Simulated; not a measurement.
# Re (P6_3/mmc, 2 atoms in the cell): from the cell to its phonons, part 2 of 2

Wanted: phonon frequencies of Re (P6_3/mmc, 2 atoms in the cell) and what follows from them.

DFT PBEsol, scalar-relativistic, plane waves, PAW; PAW set soft_1.

So far. Step 3 (Relaxing to small forces for the phonons): The forces vanish by symmetry and the pressure is 0.000 GPa, within the tolerances set. The cell now holds 14.55 Å³/atom. The relaxed cell has a = 2.751, c = 4.441 Å (conventional setting).

## (4) Zone-centre response

The zone centre comes first: it holds the modes that light can see, as far as symmetry allows. No field response is asked, since the mesh shows no gap.

The input, input.yaml:

```yaml
crystal:
  lattice:
    - [2.7507876656, 0.0, 0.0]
    - [-1.3753938328, 2.3822519988, 0.0]
    - [0.0, 0.0, 4.4414287155]
  atoms:
    - { symbol: Re, position: [0.3333333333, 0.6666666667, 0.25] }
    - { symbol: Re, position: [0.6666666667, 0.3333333333, 0.75] }
kpoints:
  mp_grid: { grid: [21, 21, 12] }
hamiltonian:
  xc: pbesol
  pseudopotentials: { kind: paw, paw: { folder: soft_1 }, xc_functional: pbe }
scf:
  occupations: { method: methfessel_paxton, width: 0.2 }
output:
  eigenvalues: true
phonons:
  method: dfpt
```

Run with:

```console
> dft run input.yaml --threads 4 --pin off --max-ram 8192MiB --backend cpu --events-out ev --progress --plain --runs-dir out
```

Numbers of over 12 decimals in the logs are rounded to 6 here.

What it wrote:

```text
zone centre: on kpoints.mp_grid the ground state, and the responses unless they are solved on pairs of k-points, stand on 847 of the mesh's 5292 k-points, reduced under 4 symmetry operations, with k and −k counted as one. Each operation leaves every solved displacement unchanged or reverses it
[...]
Crystal: 2 atoms, lattice volume = 29.105 Å³
Basis set: ecut = 420 eV, 573 PW (Γ), exchange–correlation on 40×40×60 points (8 copies of the dense FFT grid, shifted against one another)
Bands: 19, of which v1, the nominal top of the filled ones, is band 15 counted from 1 (14 counted from 0)
Symmetry: 24 space group operations
k-points: 847 of 5292 (irreducible under 4 space group operations, time reversal used)
[...]
SCF iter   1: F=—  HF=-21477.173530 eV  |F-HF|=—  |Δ(HF+E_count)|=         —  Δρ=6.26e-2  dr2=1.06e0  ethr=3.10e-3  ⟨swp⟩=4.7  Hψ=63742  notcnv=0
[...]
SCF iter   8: F=-21476.754428 eV  HF=-21476.754428 eV  |F-HF|=7.28e-12  |Δ(HF+E_count)|=  1.49e-10  S|Δr|=    0.00e0  Δρ=1.09e-7  dr2=1.53e-12  ethr=1.00e-12  ⟨swp⟩=4.1  Hψ=77555  notcnv=0
SCF 1 converged in 8 iterations: F = -21476.754428 eV  dr2 = 1.53e-12
[...]
DFPT response loops at Γ: preconditioner auto → Kerker (q_TF=auto, 2.742 Å⁻¹) (partly filled bands, converged f_vac=0.000); β = 1.00, the filter's whole step (`scf.mixing.beta` (0.50) is not read by the response loops under this deck's `scf.mixing.preconditioner`; to damp them name `kerker` or `kerker_dos`, under which they read `scf.mixing.beta`, and type it under 1.00, their step now; both keys bind the ground state too); Broyden in place of MSR1
SCF converged after 8 iterations
[...]
Free energy (F): -21476.754428 eV
[...]
Internal energy: -21476.755072 eV  (E = F + TS)
E sigma→0 (E₀):  -21476.754589 eV
Entropy (-TS):   0.000644 eV (0.322 meV/atom)
Fermi energy:    24.153565 eV
[...]
--- Band table (eV; the first three rows and the last of 847) ---
  k-point 0: bands = [... 11 lower, 22.5557, 22.5617, 23.4123, 23.4123, 24.3562, 24.3562, 24.8117, 27.5956]
  k-point 1: bands = [... 11 lower, 22.5107, 22.5107, 23.3574, 23.3574, 24.4797, 24.4797, 24.5635, 27.6082]
  k-point 2: bands = [... 11 lower, 22.4149, 22.4149, 23.2087, 23.2087, 23.9355, 24.8061, 24.8061, 27.6228]
  k-point 846: bands = [... 11 lower, 20.9226, 21.8715, 21.8715, 23.8854, 23.8854, 28.2805, 28.2805, 30.0496]
--- Phonons (Γ-DFPT): 2 representative perturbations + reference, on 847 of 5292 k-points (Σ response iterations 5) ---
  k mesh reduced under 4 symmetry operations, with k and −k counted as one. Each operation leaves every solved displacement unchanged or reverses it
  ASR residual: 9.296e-5 → 0.000e0 eV/Å²; symmetrization residual: 1.439e-13 eV/Å²
  ASR residual per site (eV/Å²): 9.30e-5 9.30e-5
  Γ frequencies (cm⁻¹): 0.00 0.00 0.00 87.81 117.02 117.02
  non-analytic LO–TO correction: not included (Born effective charges unavailable; polar crystals: no LO–TO splitting at Γ)
```

The job ended after 80 s (4 threads of Intel Xeon at 2.50GHz (Skylake/Cascade Lake), shared host; peak memory 1.5 GiB; 3.5 min of CPU time).

In the SCF lines HF is the Harris–Foulkes energy and dr2 the Hartree energy of the density residual, in eV; the loop may stop once dr2 is under the threshold and the program's other checks hold. Hψ counts applications of the Hamiltonian.

Numbers from this step:

| Quantity | Value |
| --- | --- |
| sum-rule residual before enforcement | 9.30e-5 eV/Å² |
| point group | 6/mmm |
| highest optical mode at the zone centre (no LO-TO term) | 117.0 cm⁻¹ |
| lowest optical zone-centre mode | 87.81 cm⁻¹ |

Patterns of degenerate modes are one choice out of their space. Modes at Γ:

```
mode  frequency (cm⁻¹)  symmetry
   1               0.0  acoustic
   2               0.0  acoustic
   3               0.0  acoustic
   4              87.8       B1g
   5             117.0       E2g
   6             117.0       E2g
```

Displacements in mode 4 (87.8 cm⁻¹), the largest set to 1:
```
Re1  0.00  0.00 -1.00
Re2  0.00  0.00  1.00
```

Displacements in mode 6 (117.0 cm⁻¹), the largest set to 1:
```
Re1 -0.17  1.00  0.00
Re2  0.17 -1.00  0.00
```

Before it was imposed, the acoustic sum rule was missed by 9.3e-5 eV/Å². Small misses are needed for a sound result but don't prove that mesh and cutoff are converged. The lowest optical mode is real, 87.8 cm⁻¹.

## (5) The dispersion

Stability and thermal properties need the whole zone. Linear response on a 3×3×2 q mesh gives force constants as far as a supercell of that size would.

input.yaml: that of step 4 with these lines changed.

```diff
@@ -19 +19,9 @@
   method: dfpt
+  qmesh: [3, 3, 2]
+  temperatures: { t_max: 1000, t_step: 50 }
+  qpath:
+    path:
+      - [[0.0, 0.0, 0.0], [0.5, 0.0, 0.0], [0.33333333, 0.33333333, 0.0], [0.0, 0.0, 0.0], [0.0, 0.0, 0.5], [0.5, 0.0, 0.5], [0.33333333, 0.33333333, 0.5], [0.0, 0.0, 0.5]]
+      - [[0.5, 0.0, 0.5], [0.5, 0.0, 0.0]]
+      - [[0.33333333, 0.33333333, 0.5], [0.33333333, 0.33333333, 0.0]]
+    npoints: 10
```

What it wrote:

```text
[...]
Crystal: 2 atoms, lattice volume = 29.105 Å³
Basis set: ecut = 420 eV, 573 PW (Γ), exchange–correlation on 40×40×60 points (8 copies of the dense FFT grid, shifted against one another)
Bands: 19, of which v1, the nominal top of the filled ones, is band 15 counted from 1 (14 counted from 0)
Symmetry: 24 space group operations
k-points: 336 of 5292
[...]
SCF iter   1: F=—  HF=-21477.173537 eV  |F-HF|=—  |Δ(HF+E_count)|=         —  Δρ=6.25e-2  dr2=1.06e0  ethr=3.10e-3  ⟨swp⟩=4.7  Hψ=25366  notcnv=0
[...]
SCF iter   8: F=-21476.754428 eV  HF=-21476.754428 eV  |F-HF|=7.28e-12  |Δ(HF+E_count)|=  1.42e-10  S|Δr|=    0.00e0  Δρ=1.04e-7  dr2=1.36e-12  ethr=1.00e-12  ⟨swp⟩=4.0  Hψ=30637  notcnv=0
SCF 1 converged in 8 iterations: F = -21476.754428 eV  dr2 = 1.36e-12
[...]
NSCF: frozen V_eff on 336 k-points
[...]
DFPT response loops at q = (0, 0, 0) (fractional): preconditioner auto → Kerker (q_TF=auto, 2.742 Å⁻¹) (partly filled bands, converged f_vac=0.000); β = 1.00, the filter's whole step (`scf.mixing.beta` (0.50) is not read by the response loops under this deck's `scf.mixing.preconditioner`; to damp them name `kerker` or `kerker_dos`, under which they read `scf.mixing.beta`, and type it under 1.00, their step now; both keys bind the ground state too); Broyden in place of MSR1
[...]
SCF converged after 8 iterations
[...]
Free energy (F): -21476.754428 eV
[...]
Internal energy: -21476.755072 eV  (E = F + TS)
E sigma→0 (E₀):  -21476.754589 eV
Entropy (-TS):   0.000644 eV (0.322 meV/atom)
Fermi energy:    24.153565 eV
[...]
--- Band table (eV; the first three rows and the last of 336) ---
  k-point 0: bands = [... 11 lower, 22.5557, 22.5617, 23.4123, 23.4123, 24.3562, 24.3562, 24.8117, 27.5956]
  k-point 1: bands = [... 11 lower, 22.5107, 22.5107, 23.3574, 23.3574, 24.4797, 24.4797, 24.5635, 27.6082]
  k-point 2: bands = [... 11 lower, 22.4149, 22.4149, 23.2087, 23.2087, 23.9355, 24.8061, 24.8061, 27.6228]
  k-point 335: bands = [... 11 lower, 20.3829, 22.0044, 22.0044, 24.2273, 24.2273, 27.5847, 27.5847, 33.8460]
--- Phonons (Γ-DFPT): 2 representative perturbations + reference (Σ response iterations 5) ---
  ASR residual: 8.822e-5 → 0.000e0 eV/Å²; symmetrization residual: 3.436e-12 eV/Å²
  ASR residual per site (eV/Å²): 8.82e-5 8.82e-5
  Γ frequencies (cm⁻¹): 0.00 0.00 0.00 87.81 117.02 117.02
--- Phonons (arbitrary-q DFPT): 6 irreducible q on the 3×3×2 mesh ---
  q = [0.0000, 0.0000, 0.0000] (star 1, of the zone-centre solve; hermiticity 7.62e-15, symmetrization 7.33e-13): -0.00 -0.00 0.00 87.81 117.02 117.02
  q = [0.0000, 0.0000, -0.5000] (star 1, 2 solved perturbations in 1183 linear systems a pass and spin channel, the states on 847 of 5292 k-point pairs; hermiticity 3.00e-11, symmetrization 1.50e-11): 84.80 84.80 84.80 84.80 170.41 170.41
  q = [0.0000, 0.3333, 0.0000] (star 6, 3 solved perturbations on 1617 of 5292 k-point pairs; hermiticity 3.18e-7, symmetrization 2.58e-14): 103.20 109.00 119.05 157.19 176.48 185.67
[...]
sum rule: each row above includes the acoustic sum rule's correction from the zone centre's row sums; it moved no ω² by more than (0.36 cm⁻¹)²
  mesh force constants: q→R imaginary residual 1.53e-16; ASR residual 8.822e-5 → 0.000e0 eV/Å²; symmetrization residual 6.949e-15 eV/Å²
  interpolated dispersion: 93 rows × 6 modes
  density of states and harmonic sums: on the 27×27×14 q-mesh, interpolated from the force constants of a 3×3×2 supercell (no non-analytic term)
  largest difference from the sums on the solved wave vectors: F 2.74e-2 eV, S 4.18e-5 and C_V 1.43e-5 eV/K
  zero-point energy: 0.051811 eV/cell   skipped modes (ω ≤ 0): 3   left out of the sums: 4.90e-5 of the cell's modes: C_V's classical limit lies that fraction below 3 k_B per atom; for a crystal, a wire or a layer, F and S can be off by more, and a phonons.interpolated_qmesh denser along its periods is the remedy for the sampling
```

The job ended after 7.6 min (4 threads; peak memory 2.4 GiB).

This step gave:

```
sum-rule residual before enforcement                    : 8.82e-5 eV/Å²
lowest frequency on the path                            : 0 cm⁻¹
highest frequency on the path or at a solved wavevector : 210.9 cm⁻¹
mean frequency                                          : 139.3 cm⁻¹
Debye temperature (second moment)                       : 268 K
logarithmic mean frequency                              : 134.1 cm⁻¹
lowest mode on the q mesh (acoustic modes at Γ apart)   : 47.88 cm⁻¹
zero-point energy per atom                              : 25.91 meV
heat capacity at 300 K                                  : 23.98 J/(mol atoms K)
vibrational entropy at 300 K                            : 36.45 J/(mol atoms K)
```

Frequencies (cm⁻¹) solved at each irreducible wavevector; negative means imaginary. Frequencies by wavevector, by row:

```
q in reciprocal lattice units  star  mode 1  mode 2  mode 3  mode 4  mode 5  mode 6
                        0 0 0     1       0       0       0    87.8     117     117
                     0 0 -0.5     1    84.8    84.8    84.8    84.8   170.4   170.4
                   0 0.3333 0     6   103.2     109     119   157.2   176.5   185.7
                0 0.3333 -0.5     6   119.8   119.8   121.6   121.6   184.7   184.7
              0.3333 0.3333 0     2   127.4   153.8   153.8   163.4   193.1   193.1
           0.3333 0.3333 -0.5     2    47.9    47.9     164     164     195     195
```

Interpolated from a 3×3×2 q mesh, rough between the solved points. Phonon branches along the path, in cm⁻¹:

```
    point  branch 1  branch 2  branch 3  branch 4  branch 5  branch 6
        Γ         0         0         0        88       117       117
  halfway        86        92       118       138       148       163
        M       118       118       121       175       194       211
  halfway       123       133       139       168       194       204
        K       127       154       154       163       193       193
  halfway        98       105       126       144       163       168
        Γ         0         0         0        88       117       117
  halfway        47        47       109       109       117       138
        A        85        85        85        85       170       170
  halfway       110       110       129       129       169       169
        L        96        96       132       132       203       203
  halfway        76        76       148       148       200       200
        H        48        48       164       164       195       195
  halfway       118       118       127       127       173       173
        A        85        85        85        85       170       170
jump to L        96        96       132       132       203       203
  halfway       101       125       125       145       197       210
        M       118       118       121       175       194       211
jump to H        48        48       164       164       195       195
  halfway       112       112       143       167       195       195
        K       127       154       154       163       193       193
```

The phonon branches as a text plot (rows in cm⁻¹):

```
    207 |       ***                       **             ****
    198 |      * **** **                 *  ******       ********
    189 |     ***   *****               *         *
    180 |    **          *             *
    171 |    * ****       *       *****            *  ***   ***
    163 |     *    ****** *      **           ***   **     *   **
    154 |   **       * * *                   *   *           *  *
    145 |          ** * * **     *          *     *       *   *
    136 |  *       *   * *                **                   *
    127 | * *     ******* * *   *     ****         **    **    **
    119 |**********     ** *****       **          * *     **
    110 |  *  **         * *    *    **  *          *    * *
    101 | *  *            * *  ***  *                **   *
     92 |* *                 *    ****    **      *   ** *    *
     83 |                     *    *        *          **
     75 |   *               *     *              *
     66 | *                *     *           *               *
     57 |  *                                  * *
     48 |                   *  *               *
     40 | *                  *  *
     31 |*
     22 |*                   * *
     13 |
      4 |                     *
         Γ      M    K        Γ   A       L    H       A|L M|H  K
```

The phonon density of states has structure finer than the step of the table below, so its rows give means over 10 cm⁻¹, whole bins alone (the curve runs from 1 to 211 cm⁻¹). Peaks (cm⁻¹: height): 119.0: 0.0927, 195.0: 0.104.

Tetrahedra on a 27×27×14 mesh, mean over bins of 2 cm-1. Interpolated from a 3×3×2 q mesh, rough between the solved points. Phonon density of states against wavenumber; means over each step:

```
wavenumber (cm⁻¹)  phonon density of states (1/cm⁻¹/cell)
               10                                  5.5e-5
               20                                  2.9e-4
               30                                  7.3e-4
               40                                 0.00140
               50                                 0.00261
               60                                 0.00512
               70                                 0.00838
               80                                  0.0135
               90                                  0.0229
              100                                  0.0366
              110                                  0.0648
              120                                  0.0875
              130                                  0.0739
              140                                  0.0493
              150                                  0.0364
              160                                  0.0355
              170                                  0.0286
              180                                  0.0243
              190                                  0.0523
              200                                  0.0478
```

Second derivatives of the energy by pair, one row for each kind of neighbour of each atom listed. Each entry sums the pair over the periodic images of the supercell that the q mesh stands for, and in a polar crystal it holds the long-range dipole part too. Force constants by pair, by row:

```
atom  neighbour  distance (Å)  third of the trace (eV/Å²)  along the pair's line (eV/Å²)
 Re1     itself             0                       14.21                              –
 Re1         Re          2.73                     -0.5391                         -2.202
 Re1         Re         2.751                      -1.124                          -3.85
 Re1         Re         3.876                     -0.0349                         -0.176
 Re1         Re         4.441                       0.078                         0.6291
 Re1         Re         4.753                     -0.0936                        -0.0289
 Re1         Re         4.765                     -0.2544                        -0.0393
 Re1         Re         5.224                     -0.5207                         -1.264
 Re1         Re         6.514                      0.0468                         0.1164
 Re2     itself             0                       14.21                              –
 Re2         Re          2.73                     -0.5391                         -2.202
 Re2         Re         2.751                      -1.124                          -3.85
 Re2         Re         3.876                     -0.0349                         -0.176
 Re2         Re         4.441                       0.078                         0.6291
 Re2         Re         4.753                     -0.0936                        -0.0289
 Re2         Re         4.765                     -0.2544                        -0.0393
 Re2         Re         5.224                     -0.5207                         -1.264
 Re2         Re         6.514                      0.0468                         0.1164
```

Harmonic thermodynamic functions per atom, from the density of states. Interpolated from a 3×3×2 q mesh, rough between the solved points. Thermodynamic functions, by row:

```
T (K)  F_vib (meV/atom)  S (J/mol-atom/K)  C_V (J/mol-atom/K)
    0             25.91                 0                   0
   50             25.49             3.248               8.312
  100             21.42             12.51               17.94
  200              0.42             26.93               22.85
  300            -32.72             36.45               23.98
  400            -74.27             43.41               24.39
  500            -122.2             48.88               24.59
  600            -175.2             53.37                24.7
  700            -232.6             57.18               24.76
  800            -293.6             60.49                24.8
  900            -357.9             63.42               24.83
 1000              -425             66.03               24.85
```

Harmonic mean-square displacement, third of the trace. Interpolated from a 3×3×2 q mesh, rough between the solved points. Mean square displacements, by row:

```
T (K)  Re1 U_eq (Å²)  Re2 U_eq (Å²)
    0        7.10e-4        7.10e-4
  100        0.00107        0.00107
  300        0.00268        0.00268
  600        0.00525        0.00525
```

Symmetry leaves 6 wavevectors to solve. The lowest mode among them, the acoustic zeros apart, lies at q = (0.333, 0.333, -0.5) and is real, 47.9 cm⁻¹.

## (6) Results

```yaml
space_group_after_relaxation_within_0p01_a: P6_3/mmc
volume_per_atom: 14.6 Å³
electronic_character: no gap on this mesh
highest_optical_mode_at_the_zone_centre_no_lo_to_term: 117 cm⁻¹
lowest_optical_zone_centre_mode: 87.8 cm⁻¹
lowest_mode_on_the_q_mesh_acoustic_modes_at_gamma_apart: 47.9 cm⁻¹
highest_frequency_on_the_path_or_at_a_solved_wavevector: 211 cm⁻¹
zero_point_energy_per_atom: 25.9 meV
heat_capacity_at_300_k: 24.0 J/(mol atoms K)
vibrational_entropy_at_300_k: 36.4 J/(mol atoms K)
debye_temperature_second_moment: 268 K
imaginary_modes_on_the_3x3x2_q_mesh: none
```

What this shows: The structure is a minimum as far as tested: no mode is imaginary at the 6 irreducible wavevectors of the 3×3×2 mesh, and the softest away from the acoustic zeros lies at 48 cm⁻¹. The optical modes at Γ span 88 to 117 cm⁻¹. The q mesh stands for a supercell only 8.3 Å across, so branches between the solved wavevectors are rough. With no gap, or one that is small against the smearing, the frequencies hang on the k mesh and the smearing, most of all near Kohn anomalies. Spin-orbit coupling is left out, which can matter for the heavy elements here. The PAW files were made for PBE and serve the other functionals too. These are harmonic frequencies at zero temperature: anharmonic shifts, linewidths and thermal expansion are left out.

[Logs are printed without paths, hosts, clocks, repeated set-up lines and the standing remarks that a program may print on its own settings, such as how far it seeks lower states.]

[Hosts, paths, dates, database ids (printed as entryN), source tags and the programs' standing remarks are cut or masked in the printed files.]
